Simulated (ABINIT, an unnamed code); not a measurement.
# ZrS2 (P-3m1): zone-centre phonons, part 3 of 3

Aim: the zone-centre modes of ZrS2 (P-3m1).

ABINIT 10.8.3; DFT LDA, scalar-relativistic, plane waves, PseudoDojo norm-conserving pseudopotentials.

So far, mean static dielectric constant: step 6 (modes with the sum rule) 37.1; step 7 (ASR 0, chneut 0) 37.1.

### Step 8. The same in the unnamed code

The same cell, potentials and cutoff go through another code, on another k mesh. Its k mesh is centred on Γ.

This step: DFT LDA, scalar-relativistic, plane waves, PseudoDojo norm-conserving pseudopotentials (unnamed code).

File input.yaml:

```yaml
crystal:
  lattice:
    - [3.5954345537, 0.0, 0.0]
    - [-1.7977172769, 3.1137376612, 0.0]
    - [0.0, 0.0, 5.6525791705]
  atoms:
    - { symbol: Zr, position: [0.0, 0.0, 0.0] }
    - { symbol: S, position: [0.6666666667, 0.3333333333, 0.7430502583] }
    - { symbol: S, position: [0.3333333333, 0.6666666667, 0.2569497417] }
kpoints:
  mp_grid: { grid: [12, 12, 6] }
hamiltonian:
  xc: lda
  pseudopotentials: { kind: nc, accuracy: standard }
scf:
  occupations: { method: fixed }
output:
  eigenvalues: true
basis:
  ecutwfc: 789.13
phonons:
  method: dfpt
  dielectric: true
  rigid_motions: translations
```

On the command line:

```bash
$ dft run input.yaml --threads 4 --pin off --max-ram 16384MiB --backend cpu --events-out ev --progress --plain --runs-dir out
```

What it wrote:

```text
Warning: basis.ecutwfc = 789.13 eV is below the records' recommended 952.398519 eV, and the density's cutoff is lower with it unless basis.ecutrho_ratio is high enough to keep the records' density cutoff: compare with a run at a higher cutoff
Engine: dft, aarch64-unknown-linux-gnu
Pseudopotentials: kind: nc
Pseudopotential: Zr, nc, valence charge 12, recommended cutoff 952.398519 eV (normal), Zr.nc.paw (PseudoDojo's, or run here from an input of PseudoDojo's; its table is named by hamiltonian.pseudopotentials.accuracy)
Pseudopotential: S, nc, valence charge 6, recommended cutoff 734.707429 eV (normal), S.nc.paw (PseudoDojo's, or run here from an input of PseudoDojo's; its table is named by hamiltonian.pseudopotentials.accuracy)
Functional definition: SPW92
  exchange = slater_x
  correlation = pw_c
Crystal: 3 atoms, lattice volume = 63.282 Å³
Basis set: ecut = 789.13 eV, 3211 PW (Γ), exchange–correlation on 72×72×108 points (8 copies of the dense FFT grid, shifted against one another)
Bands: 16, of which v1, the nominal top of the filled ones, is band 12 counted from 1 (11 counted from 0)
Symmetry: 12 space group operations
k-points: 242 of 864 (irreducible under 2 space group operations, time reversal used)
Non-local potential: Zr, projectors of the file, l = 0: 2, l = 1: 2, l = 2: 2
Non-local potential: S, projectors of the file, l = 0: 2, l = 1: 2, l = 2: 2
Initial density: superposition of atomic densities (chi_scale 0.1, normalization cell, long waves kept (reshape's long-wave potential 0.04 eV rms))
Initial wavefunctions: pseudopotential atomic-orbital guess
Functional: x = slater, c = lda
SCF iter   1: F=—  HF=-1987.189483 eV  |F-HF|=—  |Δ(HF+E_count)|=         —  Δρ=5.50e-2  dr2=6.71e0  ethr=3.10e-3  ⟨swp⟩=5.3  Hψ=18947  notcnv=0  defer=453
preconditioner: auto → Resta (q_TF=auto, 2.321 Å⁻¹)  ε∞=7.2  [insulator: Δε(μ)=0.110 eV  Ē_g=7.502 eV  n_scr=22 (ndim 8)  ℏωp=18.7 eV  f_vac=0.000  ε∞_Penn≈7.2]
SCF iter   2: F=—  HF=-1985.962105 eV  |F-HF|=—  |Δ(HF+E_count)|=    1.23e0  Δρ=2.24e-2  dr2=7.29e-1  ethr=3.10e-3  ⟨swp⟩=3.3  Hψ=8603  notcnv=0  defer=417
SCF iter   3: F=—  HF=-1985.770879 eV  |F-HF|=—  |Δ(HF+E_count)|=   1.91e-1  Δρ=9.09e-3  dr2=1.16e-1  ethr=3.04e-3  ⟨swp⟩=2.0  Hψ=5612  notcnv=0  defer=428
SCF iter   4: F=—  HF=-1985.742234 eV  |F-HF|=—  |Δ(HF+E_count)|=   2.86e-2  Δρ=2.72e-3  dr2=6.09e-3  ethr=4.83e-4  ⟨swp⟩=2.0  Hψ=5787  notcnv=0  defer=480
SCF iter   5: F=—  HF=-1985.741634 eV  |F-HF|=—  |Δ(HF+E_count)|=   6.00e-4  Δρ=5.35e-4  dr2=1.97e-4  ethr=2.54e-5  ⟨swp⟩=2.4  Hψ=5939  notcnv=0  defer=480
SCF iter   6: F=—  HF=-1985.741716 eV  |F-HF|=—  |Δ(HF+E_count)|=   8.29e-5  Δρ=1.13e-4  dr2=6.65e-6  ethr=8.20e-7  ⟨swp⟩=2.5  Hψ=6635  notcnv=0  defer=473
SCF iter   7: F=—  HF=-1985.741721 eV  |F-HF|=—  |Δ(HF+E_count)|=   5.00e-6  Δρ=2.31e-5  dr2=4.13e-7  ethr=2.77e-8  ⟨swp⟩=2.4  Hψ=6355  notcnv=0  defer=282
SCF iter   8: F=—  HF=-1985.741726 eV  |F-HF|=—  |Δ(HF+E_count)|=   4.17e-6  Δρ=4.57e-6  dr2=1.16e-8  ethr=1.72e-9  ⟨swp⟩=2.3  Hψ=5142  notcnv=0  defer=200
SCF iter   9: F=—  HF=-1985.741726 eV  |F-HF|=—  |Δ(HF+E_count)|=   3.26e-9  Δρ=1.12e-6  dr2=7.27e-10  ethr=4.82e-11  ⟨swp⟩=2.4  Hψ=6018  notcnv=0  defer=200
SCF iter  10: F=-1985.741726 eV  HF=-1985.741726 eV  |F-HF|=2.27e-12  |Δ(HF+E_count)|=  9.60e-11  Δρ=1.32e-7  dr2=7.77e-12  ethr=1.00e-12  ⟨swp⟩=12.9  Hψ=30698  notcnv=0
SCF 1 converged in 10 iterations: F = -1985.741726 eV  dr2 = 7.77e-12
DFPT response loops at Γ: preconditioner auto → Resta (q_TF=auto, 2.321 Å⁻¹)  ε∞=11.4 (no band partly filled); β = 1.00, the filter's whole step (`scf.mixing.beta` (0.50) is not read by the response loops at its default; to damp them type it under 1.00, their step now; it binds the ground state too); Broyden in place of MSR1
── the response to a field inside a basis, on 12×12×6 k-points: an SCF that follows is theirs, and a resumed run solves both again ──
Bands: 13, of which v1, the nominal top of the filled ones, is band 12 counted from 1 (11 counted from 0)
k-points: 234 of 864 (irreducible under 4 space group operations)
Initial density: handed on by an earlier stage of this run
Initial wavefunctions: pseudopotential atomic-orbital guess (no wavefunctions were taken with the density)
Eigensolver: Dense (234 Hₖ)
SCF iter   1: F=—  HF=-1985.741259 eV  |F-HF|=—  |Δ(HF+E_count)|=         —  Δρ=1.98e-4  dr2=2.28e-6  ethr=1.00e-1
preconditioner: auto → Resta (q_TF=auto, 2.321 Å⁻¹)  ε∞=9.7  [insulator: Δε(μ)=0.629 eV  Ē_g=6.323 eV  n_scr=22 (ndim 8)  ℏωp=18.7 eV  f_vac=0.004  ε∞_Penn≈9.7]
SCF iter   2: F=—  HF=-1985.741260 eV  |F-HF|=—  |Δ(HF+E_count)|=   2.31e-7  Δρ=1.01e-4  dr2=5.00e-7  ethr=9.48e-9
SCF iter   3: F=-1985.741260 eV  HF=-1985.741260 eV  |F-HF|=1.28e-8  |Δ(HF+E_count)|=   1.37e-7  Δρ=9.24e-6  dr2=2.30e-8  ethr=2.08e-9
SCF 1 converged in 3 iterations: F = -1985.741260 eV  dr2 = 2.30e-8
DFPT response loops at Γ: preconditioner auto → Resta (q_TF=auto, 2.321 Å⁻¹)  ε∞=9.8 (no band partly filled); β = 1.00, the filter's whole step (`scf.mixing.beta` (0.50) is not read by the response loops at its default; to damp them type it under 1.00, their step now; it binds the ground state too); Broyden in place of MSR1
WARN: field response: ε∞ stands inside a basis, on 12×12×6 points; the force constants stand on the 12×12×6 k-mesh, whose period is 13.68 times the interband length at k = (0.0000, 0.0000, 0.0000), direct gap 1.292 eV, under 14: take them and everything formed from them as unconverged, and compare with a denser kpoints.mp_grid
SCF converged after 10 iterations
Free energy (F): -1985.741726 eV
Harris-Foulkes:  -1985.741726 eV  (|F-HF|=2.27e-12)
Internal energy: -1985.741726 eV  (E = F + TS)
E sigma→0 (E₀):  -1985.741726 eV
Fermi energy:    8.124330 eV
--- Per-component energies (eV) ---
  E_band       = -145.379542
  E_kinetic    = 601.142023
  E_local      = -1392.787736  (includes V_loc(G=0)·N_el)
  E_nonlocal   = 227.636198
  E_hartree    = 405.450797
  E_xc         = -444.828398
  E_vxc        = -392.271636  (∫ρ·V_xc dr)
  E_ewald      = -1382.354610
  E_smearing   = -0.000000  (= −TS)
  E_closure    = -0.000000  (closes the sum)
  Σ components = -1985.741726   (vs F -1985.741726, Δ=0.00e0)
--- Band table (eV; the first three rows and the last of 242) ---
  k-point 0: bands = [... 8 lower, 5.0289, 7.8859, 7.8859, 8.1243, 9.4166, 9.4166, 10.0998, 12.7596]
  k-point 1: bands = [... 8 lower, 5.0449, 7.5552, 7.8259, 7.8259, 9.4016, 9.4016, 10.3137, 12.9028]
  k-point 2: bands = [... 8 lower, 5.0781, 6.4861, 7.7099, 7.7099, 9.3708, 9.3708, 10.5178, 13.2099]
  k-point 241: bands = [... 8 lower, 5.4454, 5.4610, 6.0549, 6.5626, 9.9829, 10.2169, 11.4818, 12.9078]
--- Phonons (Γ-DFPT): 4 representative perturbations + reference, on 242 of 864 k-points (Σ response iterations 12) ---
  k mesh reduced under 2 symmetry operations, with k and −k counted as one. Each operation leaves every solved perturbation unchanged. A smaller set is not considered because the run solves the response to a homogeneous field
  ASR residual: 2.013e-4 → 0.000e0 eV/Å²; symmetrization residual: 5.775e-6 eV/Å²
  ASR residual per site (eV/Å²): 2.01e-4 6.48e-5 6.48e-5
  Γ frequencies (cm⁻¹): 0.00 0.00 0.00 165.36 165.36 255.33 255.33 320.99 326.28
  ε∞ (high-frequency dielectric tensor):
       13.172463    -0.000000     0.000000
       -0.000000    13.172463    -0.000000
        0.000000    -0.000000     7.485016
  ε⁰ (static dielectric tensor: ions relaxed, cell fixed):
       50.695607    -0.000000     0.000000
       -0.000000    50.695607    -0.000000
        0.000000    -0.000000     8.442808
  ε⁰ − ε∞ (ionic part):
       37.523144    -0.000000     0.000000
       -0.000000    37.523144    -0.000000
        0.000000    -0.000000     0.957792
  softest optical mode at Γ: 165.36 cm⁻¹; the repairs (sum rule, projections) moved no ω² at Γ by more than (1.02 cm⁻¹)²
  Born effective charges Z* (e; rows j = field, columns β = displacement):
    site 0:
         7.04859   -0.00000    0.00000
        -0.00000    7.04859   -0.00000
         0.00000   -0.00000    2.22206
    site 1:
        -3.52430    0.00000   -0.00000
         0.00000   -3.52430    0.00000
        -0.00000    0.00000   -1.11103
    site 2:
        -3.52430    0.00000   -0.00000
         0.00000   -3.52430    0.00000
        -0.00000    0.00000   -1.11103
  Z* charge neutrality: 6.167e-3 e pre-enforcement
  solved inside a basis spanned on kpoints, on 12×12×6 k-points, its susceptibility summed on 16×16×10: ε∞ is read to err by 6.4e-2, Z* by 6.8e-2 e (field_mesh: kpoints solves on kpoints); Z* is corrected for what the basis lacks
  optical modes at Γ without the LO–TO term, one row a degenerate level:
      ω (cm⁻¹)  modes    IR ((D/Å)²/amu)
        165.36      2            60.8825
        255.33      2             0.0000
        320.99      1             0.0000
        326.28      1             3.0253
  optical modes at Γ + LO–TO along q̂ = [1.0000, 0.0000, 0.0000]:
      ω (cm⁻¹)  modes    IR ((D/Å)²/amu)
        165.36      1            30.4413
        255.33      2             0.0000
        320.99      1             0.0000
        324.39      1            30.4413
        326.28      1             3.0253
  optical modes at Γ + LO–TO along q̂ = [0.0000, 1.0000, 0.0000]:
      ω (cm⁻¹)  modes    IR ((D/Å)²/amu)
        165.36      1            30.4413
        255.33      2             0.0000
        320.99      1             0.0000
        324.39      1            30.4413
        326.28      1             3.0253
  optical modes at Γ + LO–TO along q̂ = [0.0000, 0.0000, 1.0000]:
      ω (cm⁻¹)  modes    IR ((D/Å)²/amu)
        165.36      2            60.8825
        255.33      2             0.0000
        320.99      1             0.0000
        346.53      1             3.0253
```

Run time: 2.2 min. Hardware: 4 threads of Arm Neoverse V1, shared host; peak memory 2.5 GiB.

Numbers from this step:

| Quantity | Value |
| --- | --- |
| gap on the k-mesh | 0.4595 eV |
| sum-rule residual before enforcement | 2.01e-4 eV/Å² |
| miss of the charge sum rule | 0.006167 e |
| estimated error of the dielectric tensor | 0.06424 |
| estimated error of the Born charges | 0.06821 e |
| mean high-frequency dielectric constant | 11.28 |
| largest Born charge in size (third of the trace) | 5.440 e |
| mean static dielectric constant | 36.61 |
| highest mode moved by the LO-TO term | 346.5 cm⁻¹ |

Transverse modes. Infrared lines, with heights relative to the strongest:

| position (cm⁻¹) | label | IR intensity ((D/Å)²/amu), degenerate modes summed, relative |
| --- | --- | --- |
| 165 | Eu | 100 |
| 255 | Eg | 0.0 |
| 321 | A1g | 0.0 |
| 326 | A2u | 5.0 |

The log warns that the force constants on this k mesh are to be taken as unconverged.

### Step 9. The two compared: ABINIT PseudoDojo and the unnamed code, PseudoDojo

Numbers from this step:

* root-mean-square difference: 0.03 cm⁻¹
* largest difference: 0.05 cm⁻¹

Frequencies side by side, by row:

| q (reciprocal lattice) | mode | ABINIT PseudoDojo (cm⁻¹) | unnamed code, PseudoDojo (cm⁻¹) |
| --- | --- | --- | --- |
| 0 0 0 | 1 | 0 | 0 |
| 0 0 0 | 2 | 0 | 0 |
| 0 0 0 | 3 | 0 | 0 |
| 0 0 0 | 4 | 165.4 | 165.4 |
| 0 0 0 | 5 | 165.4 | 165.4 |
| 0 0 0 | 6 | 255.3 | 255.3 |
| 0 0 0 | 7 | 255.3 | 255.3 |
| 0 0 0 | 8 | 320.9 | 321 |
| 0 0 0 | 9 | 326.3 | 326.3 |

The two runs side by side. Further quantities:

| quantity | ABINIT PseudoDojo | unnamed code, PseudoDojo |
| --- | --- | --- |
| mean ε∞ | 11.42 | 11.28 |
| largest Born charge in size (e; the first before, the second after the charge sum rule) | 5.47 | 5.44 |

At the zone centre the largest difference (acoustic modes at Γ apart) is 0.02 % of the highest mode.

### Step 10. Outcome

| Property | Result |
| --- | --- |
| space group after relaxation | P-3m1 |
| volume per atom | 21.1 Å³ |
| highest optical zone-centre mode (no LO-TO term) | 326.3 cm⁻¹ |
| lowest optical zone-centre mode | 165.4 cm⁻¹ |
| highest mode moved by the LO-TO term | 346.6 cm⁻¹ |
| mean high-frequency dielectric constant | 11.4 |
| largest Born charge in size (third of the trace) | 5.47 e |
| mean static dielectric constant | 37.1 |
| imaginary optical modes at the zone centre (no q mesh in this session) | none |
| largest difference from the unnamed code, PseudoDojo | 0.05 cm⁻¹ |

In words: At the LDA level the optical modes of ZrS2 (P-3m1) at the zone centre (no LO-TO term) run from 165 to 326 cm⁻¹. Along the directions run, the highest mode that the macroscopic field moves lies at 347 cm⁻¹. Lattice motion raises the mean dielectric constant from 11.42 to 37.11. The Born charge of S is -2.740 e against a formal charge of -2: displacements drive charge along the bonds, a mark of mixed ionic and covalent bonding and of large LO-TO splittings. ABINIT PseudoDojo and the unnamed code, PseudoDojo agree to 0.05 cm⁻¹ (0.02 % of the highest mode compared) on all solved modes but the acoustic ones at Γ, without the LO-TO term. These are harmonic frequencies at zero temperature: anharmonic shifts and linewidths and thermal expansion are left out. The unnamed code warns that the cutoff lies 17 % under the one recommended for these files; agreement at one cutoff is not convergence. The unnamed code's log warns that force constants on this k mesh are to be taken as unconverged. The structure comes from a database by way of an earlier relaxation and need not be the phase that is stable at ambient conditions.

[Host names and launcher messages were left out of these logs when they were recorded.]

[Logs are printed without paths, hosts, clocks, repeated set-up lines and the standing remarks that a program may print on its own settings, such as how far it seeks lower states.]

[Hosts, paths, dates, database ids (printed as entryN), source tags and the programs' standing remarks are cut or masked in the printed files.]
